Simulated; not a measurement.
## LiVSe2: exchange against strain, a fit and a prediction

One exchange coupling of LiVSe2 was computed for several values of isotropic strain. Fit a simple law to all rows but one, and predict the row left out.

Program: an electronic-structure code. Level of theory: LDA with U = 3.2 eV on V d; plane-wave spin-polarised DFT, collinear, default PAW files, exchange couplings from one run's states. Results are calculated unless marked as measured.

In doubt: couplings from runs with rigid moments are approximate, which bears on exchange couplings and what follows from them.

## (1) The structure

It takes space group P-3m1 (No. 164, trigonal). The conventional cell has a = 3.534 Å, b = 3.534 Å, c = 6.459 Å, α = 90.00°, β = 90.00°, γ = 120.00°. Nearest to Li lie 6 Se at 2.67 Å. Nearest to V lie 6 Se at 2.54 Å. Se has 3 V at 2.54 Å and 3 Li at 2.67 Å nearest. Farther neighbours and most contacts between anions are not listed.

## (2) The reference run

Input file input.yaml:

```yaml
crystal:
  lattice:
    - [3.5342255681, 0.0, 0.0]
    - [-3.534225568, 6.1214582494, 0.0]
    - [0.0, 0.0, 6.459159]
  atoms:
    - { symbol: Li, position: [0.0, 0.0, 0.5] }
    - { symbol: Li, position: [0.0, 0.5, 0.5] }
    - { symbol: V, position: [0.0, 0.0, 0.0], spin: 1.8 }
    - { symbol: V, position: [0.0, 0.5, 0.0], spin: -1.8 }
    - { symbol: Se, position: [0.33333333, 0.333333335, 0.233269] }
    - { symbol: Se, position: [0.33333333, 0.833333335, 0.233269] }
    - { symbol: Se, position: [0.66666667, 0.166666665, 0.766731] }
    - { symbol: Se, position: [0.66666667, 0.666666665, 0.766731] }
magnetization:
  spin_polarized: true
kpoints:
  mp_grid: { grid: [10, 5, 6] }
  band_path:
    path:
      - [0.0, 0.0, 0.0]
      - [-0.5, 0.5, 0.0]
      - [-0.5, 0.5, 0.5]
      - [0.0, 0.0, 0.5]
      - [0.0, 0.0, 0.0]
      - [0.0, -0.5, 0.5]
      - [-0.5, 0.0, 0.5]
    npoints: 11
hamiltonian:
  xc: lda
  hubbard:
    sites: [{ species: V, l: d, u_eff: 3.2, starting_ns: occupation_matrices }]
scf:
  occupations: { method: fermi_dirac, width: 0.1 }
  lower_state_search: "off"
output:
  write_bands: true
  eigenstates:
    nscf_kmesh: { grid: [12, 6, 6] }
    top_band: c72
    exchange_couplings: { magnetic: [{ species: V }] }
checkpoint:
  read: ground.run
```

Command:

```console
$ dft run input.yaml --threads 2 --pin off --max-ram 5120MiB --backend cpu --events-out ev --progress --plain --runs-dir out
```

Numbers of over 12 decimals in the logs are rounded to 6 here.

What it wrote:

```text
[...]
k-point 0 ↑: bands = [... 44 lower, 8.4389, 8.6304, 9.7575, 9.7979, 9.8268, 11.0043, 11.7699, 12.0477, ... 8 higher]
  k-point 1 ↑: bands = [... 44 lower, 8.1996, 8.4294, 9.7813, 9.8095, 9.8648, 11.0629, 11.7500, 12.0911, ... 8 higher]
  k-point 2 ↑: bands = [... 44 lower, 8.1579, 8.3984, 9.7488, 9.7772, 9.9240, 11.1023, 11.6868, 12.1274, ... 8 higher]
  k-point 95 ↓: bands = [... 44 lower, 7.2080, 7.2978, 8.3891, 8.9668, 10.5508, 11.1524, 11.6056, 11.8526, ... 8 higher]
Occupation matrices written to <dir>
[key lines of the parts left out:]
SCF converged after 11 iterations
Magnetization: -0.0000 μB (48.0000 up, 48.0000 down)
Free energy (F): -27659.446216 eV
Fermi energy:    9.839732 eV
```

It took 5.1 min on 2 threads of Arm Neoverse V1, shared host; peak memory 3.2 GiB; 10 min of CPU time.

No rotation is typed; constrained moments failed or did not fit here, and the run fell back to rigid ones.

The state is antiferromagnetic, the couplings are taken by the formula for rigid moments, and E = −Σ J_ij e_i·e_j over ordered pairs of unit vectors. The series follows the V–V pairs at 3.53 Å that are the strongest in this run (other pairs at that distance have 2.17 to 2.17 meV and are not followed). The other runs scale the cell and the atoms with it by 1 + ε, without relaxing, and converge the same order anew.

## (3) The series

| strain ε (%) | J (meV) | mean-field temperature (K) | largest moment (μB) | cheapest rotation on the mesh | gap |
| --- | --- | --- | --- | --- | --- |
| -4 | -8.756 | 312 | 1.74 | negative | none |
| -2 | ? | ? | ? | ? | ? |
| 0 | -2.889 | 90.7 | 1.83 | negative | none |
| +2 | -1.559 | 57.3 | 1.89 | negative | open |

The cheapest rotation is the lowest energy of a small turn of the moments; a negative one marks a state that is not the lowest by its couplings. Wanted: J at strain ε = -2 %.

## (4) The fit

J is a net of several terms, and no law is assured; as a first guess try a power of the distance, |J| ∝ d^(−n), a straight line of ln|J| against ln(1 + ε): ln|J| = a + b ln(1 + ε), with n = −b.

| x = ln(1 + ε) | y = ln\|J\| | x − x̄ | y − ȳ | fit |
| --- | --- | --- | --- | --- |
| -0.04082 | 2.170 | -0.0338 | 0.945 | 2.181 |
| 0 | 1.061 | 0.00701 | -0.164 | 1.027 |
| 0.01980 | 0.4440 | 0.0268 | -0.781 | 0.4670 |

With x̄ = -0.007006 and ȳ = 1.225, least squares gives b = Σ(x − x̄)(y − ȳ)/Σ(x − x̄)² = -28.27 and a = ȳ − b x̄ = 1.027. At x = -0.02020 the line gives y = 1.598, so J = -4.94 meV.

## (5) What came out

| Quantity | Value |
| --- | --- |
| J predicted by the fit | -4.94 meV |
| J of the withheld run | -5.31 meV |
| mean-field temperature of the withheld run | 198 K |
| largest moment of the withheld run | 1.80 μB |
| its cheapest rotation and gap | negative, none |

The fit predicts -4.94 meV, and the withheld run gave -5.31 meV: a miss of 7.0 %. The line holds the rows used within 4 % of J. In 4 of the 4 runs the program gave no Tyablikov temperature (state not lowest). Some runs did not keep the typed orbital occupations. In every row the state is not the lowest by its own couplings, so another order may lie lower. At +2 another pair is stronger than the one followed. Where the cheapest rotation is negative the state is not the lowest by its own couplings, or nearly so, and the mean-field temperature can be that of another order; the fit is made on J alone.

**Limits.** Computed site moments are counted inside spheres whose size follows the cell. Couplings at rigid moments can miss size and sign. Atoms were strained with the cell and not relaxed. Temperatures are mean-field values for classical spins, which lie above the model's own transition. Against total energies, these couplings put the other orders at 1.3 meV («antiferro q=(0,1/2,1/2) +−», self-consistent 0.49), 22 meV («ferro +», self-consistent 9.6) and 24 meV («antiferro q=(0,0,1/2) +−», self-consistent 12) a magnetic atom above «antiferro q=(0,1/2,0) +−» (free energies at a smearing of 0.1 eV; pairs out to 10.6 Å, the last 1 Å of which moves the sums by up to 0.67 meV; q in fractions of the reciprocal vectors of the smallest cell). Against total energies at zero width, «antiferro q=(0,1/2,1/2) +−» would lie lowest, so the choice of state hangs on the smearing. The cell is a computed entry of a database, at its computed volume; whether it is the phase that this substance takes at low temperature was not checked, so the results belong to this structure alone. The program's own search for lower states was off in the run that this rests on. This state has no gap, for one spin at least. Whether the real crystal is a metal was not checked: correlation or a distortion that this level or cell lacks can open a gap in such compounds, and a U can create order in a metal.

[Logs and program files are shortened in this print: banners, set-up blocks, solver, clock and traceback lines can be left out without a mark of their own.]

[Logs are printed without paths, hosts, clocks, repeated set-up lines and the standing remarks that a program may print on its own settings, such as how far it seeks lower states.]

[Hosts, paths, dates, database ids (printed as entryN), source tags and the programs' standing remarks are cut or masked in the printed files.]

[Where a cell is said to come from a database of computed structures, the database is the Materials Project.]
